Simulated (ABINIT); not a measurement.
# MgO (P6_3mc): G0W0 with ABINIT, start to end

Wanted: ground state, empty states, screening and self-energy for MgO (P6_3mc).

Main program and level: ABINIT 10.8.3; LDA and many-body steps on it, plane waves.

**1. The starting structure**

The structure is hexagonal, space group P6_3mc (No. 186). Conventional cell: a = 3.308 Å, b = 3.308 Å, c = 4.983 Å, α = 90.00°, β = 90.00°, γ = 120.00°. Mg has 4 O at 1.97 to 1.99 Å nearest. Nearest to O lie 4 Mg at 1.97 to 1.99 Å. Farther neighbours and most contacts between anions are not listed.

The cell and positions are those that the Materials Project relaxed with its own functionals (PBE, PBE+U or r2SCAN), kept fixed. This is not the form that MgO usually takes at ambient conditions.

**2. Ground state**

This step: ABINIT 10.8.3; DFT, LDA, plane waves, norm-conserving pseudopotentials.

The ground-state density comes first.

File run.abi:

```
acell 3*1.0 Angstrom
rprim 
  3.307786986490 0.000000000027 0.000000000000
  -1.653893493269 2.864627560595 0.000000000000
  0.000000000000 0.000000000000 4.982881670000
ntypat 2
znucl 12 8
natom 4
typat 1 1 2 2
xred 
  0.333333333333 0.666666666667 0.002159740000
  0.666666666667 0.333333333333 0.502159740000
  0.333333333333 0.666666666667 0.402440260000
  0.666666666667 0.333333333333 0.902440260000
pp_dirpath "pseudos"
pseudos "Mg.upf, O.upf"
ecut 38
ngkpt 6 6 4
nshiftk 1
shiftk 0 0 0
kptopt 1
chksymbreak 0
nband 22
occopt 1
tolvrs 1e-10
nstep 60
prtwf 0
indata_prefix "in"
outdata_prefix "out"
tmpdata_prefix "tmp"
```

Run with:

```sh
OMP_NUM_THREADS=1 mpirun -n 4 abinit run.abi > log
```

Numbers of over 12 decimals in the logs are rounded to 6 here.

The program printed:

```text
.Version 10.8.3 of ABINIT. v10.8.2 released Aug 2026.

 Symmetries : space group P6_3 m c (#186); Bravais hP (primitive hexag.)
================================================================================
 Values of the parameters that define the memory need of the present run
     intxc =       0    ionmov =       0      iscf =       7    lmnmax =       5
     lnmax =       5     mgfft =      54  mpssoang =       3    mqgrid =    3001
     natom =       4  nloc_mem =       1    nspden =       1   nspinor =       1
    nsppol =       1      nsym =      12    n1xccc =    2501    ntypat =       2
    occopt =       1   xclevel =       1
-    mband =          22        mffmem =           1         mkmem =           6
       mpw =        3588          nfft =       69984          nkpt =          21
================================================================================
  Rough estimation (10% accuracy) of disk space for files :
================================================================================

--------------------------------------------------------------------------------
------------- Echo of variables that govern the present computation ------------
--------------------------------------------------------------------------------
 -outvars: echo values of preprocessed input variables --------
            acell      1.8897261259E+00  1.8897261259E+00  1.8897261259E+00 Bohr

      chksymbreak           0
             ecut      3.80000000E+01 Hartree
-          fftalg         312

              ixc       -1012
              kpt      0.00000000E+00  0.00000000E+00  0.00000000E+00
                       1.66666667E-01  0.00000000E+00  0.00000000E+00
                       3.33333333E-01  0.00000000E+00  0.00000000E+00
                       5.00000000E-01  0.00000000E+00  0.00000000E+00
                       1.66666667E-01  1.66666667E-01  0.00000000E+00
                       3.33333333E-01  1.66666667E-01  0.00000000E+00
                       3.33333333E-01  3.33333333E-01  0.00000000E+00
                       0.00000000E+00  0.00000000E+00  2.50000000E-01
                       1.66666667E-01  0.00000000E+00  2.50000000E-01
   [... 10 further rows ...]
                       3.33333333E-01  1.66666667E-01  5.00000000E-01
                       3.33333333E-01  3.33333333E-01  5.00000000E-01
         kptrlatt        6    0    0      0    6    0      0    0    4
          kptrlen      3.75048689E+01
P           mkmem           6
            natom           4
            nband          22
            ngfft          36      36      54
             nkpt          21
            nstep          60
             nsym          12
           ntypat           2
              occ      2.000000  2.000000  2.000000  2.000000  2.000000  2.000000
                       2.000000  2.000000  2.000000  2.000000  2.000000  2.000000
                       2.000000  2.000000  2.000000  2.000000  0.000000  0.000000
                       0.000000  0.000000  0.000000  0.000000
            prtwf           0
            rprim      3.3077869865E+00  2.7000000000E-11  0.0000000000E+00
[...]
spgroup         186

           tolvrs      1.00000000E-10

             xred      3.3333333333E-01  6.6666666667E-01  2.1597400000E-03
[...]
znucl       12.00000    8.00000

================================================================================

 chkinp: Checking input parameters for consistency.

================================================================================
== DATASET  1 ==================================================================
-   mpi_nproc: 4, omp_nthreads: 1 (-1 if OMP is not activated)

--- !DatasetInfo
iteration_state: {dtset: 1, }
dimensions: {natom: 4, nkpt: 21, mband: 22, nsppol: 1, nspinor: 1, nspden: 1, mpw: 3588, }
cutoff_energies: {ecut:  38.0, pawecutdg:  -1.0, }
electrons: {nelect:   3.20000000E+01, charge:   0.00000000E+00, occopt:   1.00000000E+00, tsmear:   1.00000000E-02, }

 Real(R)+Recip(G) space primitive vectors, cartesian coordinates (Bohr,Bohr^-1):
 R(1)=  6.2508115  0.0000000  0.0000000  G(1)=  0.1599792  0.0923641  0.0000000
 R(2)= -3.1254057  5.4133615  0.0000000  G(2)=  0.0000000  0.1847281  0.0000000
 R(3)=  0.0000000  0.0000000  9.4162817  G(3)=  0.0000000  0.0000000  0.1061990
 Unit cell volume ucvol=  3.1862722E+02 bohr^3
 Angles (23,13,12)=  9.00000000E+01  9.00000000E+01  1.20000000E+02 degrees

 getcut: wavevector=  0.0000  0.0000  0.0000  ngfft=  36  36  54
         ecut(hartree)=     38.000   => boxcut(ratio)=   2.06660

--- Pseudopotential description ------------------------------------------------
- Mg Generated using ONCVPSP code by D. R. Hamann
- 12.00000  10.00000  180309                  znucl, zion, pspdat
12 -1012 1 -1 1510                            pspcod,pspxc,lmax,lloc,mmax
     nproj     2     2     0
  pspatm : epsatm=    9.23542517
         --- l  ekb(1:nproj) -->
[...]
pspatm: atomic psp has been read  and splines computed

- O Generated using ONCVPSP code by D. R. Hamann
-  8.00000   6.00000  201201                  znucl, zion, pspdat
12 -1012 2 -1 926                             pspcod,pspxc,lmax,lloc,mmax
     nproj     2     2     1
  pspatm : epsatm=    6.27558587
[...]
tolerances: {tolvrs: 1.00E-10, }

     iter   Etot(hartree)      deltaE(h)  residm     vres2
 ETOT  1  -151.45498936456    -1.515E+02 1.254E-01 9.328E+02
 ETOT  2  -151.41701801720     3.797E-02 1.612E-02 1.122E+03
 ETOT  3  -151.80808471028    -3.911E-01 1.018E-02 1.636E+01
 ETOT  4  -151.81308592453    -5.001E-03 1.237E-03 5.812E-01
 ETOT  5  -151.81324690512    -1.610E-04 6.108E-04 1.496E-02
 ETOT  6  -151.81324958436    -2.679E-06 2.930E-04 2.959E-03
 ETOT  7  -151.81325040815    -8.238E-07 1.851E-04 1.289E-05
 ETOT  8  -151.81325041147    -3.323E-09 8.275E-05 2.693E-07
 ETOT  9  -151.81325041156    -8.569E-11 4.780E-05 3.268E-09
 ETOT 10  -151.81325041156    -5.400E-13 2.077E-05 3.422E-10
 ETOT 11  -151.81325041156    -3.126E-12 1.161E-05 1.160E-11

 At SCF step   11       vres2   =  1.16E-11 < tolvrs=  1.00E-10 =>converged.

 Cartesian components of stress tensor (hartree/bohr^3)
  sigma(1 1)=  1.84772402E-04  sigma(3 2)=  0.00000000E+00
  sigma(2 2)=  1.84772402E-04  sigma(3 1)=  0.00000000E+00
  sigma(3 3)=  1.69018262E-04  sigma(2 1)=  2.14737529E-15

--- !ResultsGS
iteration_state: {dtset: 1, }
comment   : Summary of ground state results
lattice_vectors:
- [  6.2508115,   0.0000000,   0.0000000, ]
- [ -3.1254057,   5.4133615,   0.0000000, ]
- [  0.0000000,   0.0000000,   9.4162817, ]
lattice_lengths: [   6.25081,    6.25081,    9.41628, ]
lattice_angles: [ 90.000,  90.000, 120.000, ] # degrees, (23, 13, 12)
lattice_volume:   3.1862722E+02
convergence: {deltae: -3.126E-12, res2:  1.160E-11, residm:  1.161E-05, diffor: null, }
etotal    :  -1.51813250E+02
entropy   :   0.00000000E+00
fermie    :   7.30644150E-02
cartesian_stress_tensor: # hartree/bohr^3
- [  1.84772402E-04,   2.14737529E-15,   0.00000000E+00, ]
- [  2.14737529E-15,   1.84772402E-04,   0.00000000E+00, ]
- [  0.00000000E+00,   0.00000000E+00,   1.69018262E-04, ]
pressure_GPa:  -5.2817E+00
xred      :
- [  3.3333E-01,   6.6667E-01,   2.1597E-03, Mg]
- [  6.6667E-01,   3.3333E-01,   5.0216E-01, Mg]
- [  3.3333E-01,   6.6667E-01,   4.0244E-01,  O]
- [  6.6667E-01,   3.3333E-01,   9.0244E-01,  O]
cartesian_forces: # hartree/bohr
- [ -3.36536958E-31,   3.30309495E-30,   7.36700197E-04, ]
- [  1.00961087E-30,   5.63469139E-30,   7.36700197E-04, ]
- [ -1.68268479E-30,  -5.24609198E-30,  -7.36700197E-04, ]
- [  1.00961087E-30,  -3.69169436E-30,  -7.36700197E-04, ]
force_length_stats: {min:   7.36700197E-04, max:   7.36700197E-04, mean:   7.36700197E-04, }

 Integrated electronic density in atomic spheres:
 ------------------------------------------------
 Atom  Sphere_radius  Integrated_density
[...]
4        2.00000          6.25429356
================================================================================

 ----iterations are completed or convergence reached----

 Mean square residual over all n,k,spin=   56.544E-09; max=  11.612E-06
 reduced coordinates (array xred) for    4 atoms
       0.333333333333      0.666666666667      0.002159740000
       0.666666666667      0.333333333333      0.502159740000
       0.333333333333      0.666666666667      0.402440260000
       0.666666666667      0.333333333333      0.902440260000
 rms dE/dt=  4.0052E-03; max dE/dt=  6.9916E-03; dE/dt below (all hartree)
    1       0.000000000000      0.000000000000     -0.006882381301
    2       0.000000000000      0.000000000000     -0.006882381301
    3       0.000000000000      0.000000000000      0.006991571830
    4       0.000000000000      0.000000000000      0.006991571830

 cartesian coordinates (angstrom) at end:
    1     -1.6e-11     1.909752     0.010762
    2      1.653893     0.954876     2.502203
    3     -1.6e-11     1.909752     2.005312
    4      1.653893     0.954876     4.496753

 cartesian forces (hartree/bohr) at end:
    1     -0.000000     0.000000     0.0007367
    2      0.000000     0.000000     0.0007367
    3     -0.000000    -0.000000    -0.0007367
    4      0.000000    -0.000000    -0.0007367
 frms,max,avg= 4.2533406E-04 7.3670020E-04   0.000E+00  0.000E+00 -5.798E-06 h/b

 cartesian forces (eV/Angstrom) at end:
    1     -0.000000     0.000000     0.037883
    2      0.000000     0.000000     0.037883
    3     -0.000000    -0.000000    -0.037883
    4      0.000000    -0.000000    -0.037883
 frms,max,avg= 2.1871557E-02 3.7882647E-02   0.000E+00  0.000E+00 -2.981E-04 e/A
 length scales=  1.889726125908  1.889726125908  1.889726125908 bohr
              =  1.000000000000  1.000000000000  1.000000000000 angstroms
 prteigrs : about to open file out_EIG
 Fermi (or HOMO) energy (hartree) =   0.07306   Average Vxc (hartree)=  -0.38801
 Eigenvalues (hartree) for nkpt=  21  k points:
 kpt#   1, nband= 22, wtk=  0.00694, kpt=  0.0000  0.0000  0.0000 (reduced coord)
  -2.53961   -2.53944   -1.34521   -1.34336   -1.34308   -1.34308   -1.34274   -1.34274
  -0.51235   -0.48025   -0.04923    0.04396    0.04396    0.05667    0.05667    0.07306
   0.19725    0.37936    0.44647    0.58291    0.58291    0.65718
 prteigrs : prtvol=0 or 1, do not print more k-points.

--- !EnergyTerms
iteration_state     : {dtset: 1, }
comment             : Components of total free energy in Hartree
kinetic             :  9.01996613008330E+01
hartree             :  4.93489115375277E+01
xc                  : -2.38160680521000E+01
Ewald energy        : -8.35302083942087E+01
psp_core            :  3.11556778602325E+00
local_psp           : -1.45291583662518E+02
non_local_psp       : -4.18395309271213E+01
total_energy        : -1.51813250411564E+02
total_energy_eV     : -4.13104899420691E+03
band_energy         : -2.80153133508001E+01

 Cartesian components of stress tensor (hartree/bohr^3)
  sigma(1 1)=  1.84772402E-04  sigma(3 2)=  0.00000000E+00
  sigma(2 2)=  1.84772402E-04  sigma(3 1)=  0.00000000E+00
  sigma(3 3)=  1.69018262E-04  sigma(2 1)=  2.14737529E-15

-Cartesian components of stress tensor (GPa)         [Pressure= -5.2817E+00 GPa]
- sigma(1 1)=  5.43619175E+00  sigma(3 2)=  0.00000000E+00
- sigma(2 2)=  5.43619174E+00  sigma(3 1)=  0.00000000E+00
- sigma(3 3)=  4.97268896E+00  sigma(2 1)=  6.31779622E-11

== END DATASET(S) ==============================================================
================================================================================

 -outvars: echo values of variables after computation  --------
           etotal     -1.5181325041E+02
            nband          22
             nkpt          21
          spgroup         186
 [... the other variables as echoed above ...]

 Calculation completed.
```

Elapsed: 18 s, on 4 MPI ranks of Arm Neoverse V1, shared host; peak memory 0.31 GiB.

This step gave:

| Property | Result |
| --- | --- |
| total energy | -4131.0490 eV |
| gap | 3.379 eV |
| k of the valence top | 0, 0, 0 |
| k of the conduction bottom | 0, 0, 0 |
| least direct gap | 3.379 eV |
| pressure | -5.282 GPa |

The gap is direct, at Γ.

The cutoff was set for levels, not for stress, so the pressure can be off by some GPa.

(Part 1 of 3 ends here.)

[Paths, hosts, dates, memory and timing lines, banners, echoed tables and standing remarks are left out of the program output.]

[Logs are printed without paths, hosts, clocks, repeated set-up lines and the standing remarks that a program may print on its own settings, such as how far it seeks lower states.]

[Runs of the session that timed out or met a known fault of the program may be left out.]

[Hosts, paths, dates, database ids (printed as entryN), source tags and the programs' standing remarks are cut or masked in the printed files.]

[G0W0 gaps are taken among the corrected bands and points alone; a level outside them can change the order at an edge.]

[Where the unnamed code stands beside ABINIT at settings called matched, ABINIT's density can come from a denser mesh and the files from another edition; pairs whose starting gaps differed by over 0.03 eV were left out, so agreement reads better than it is.]
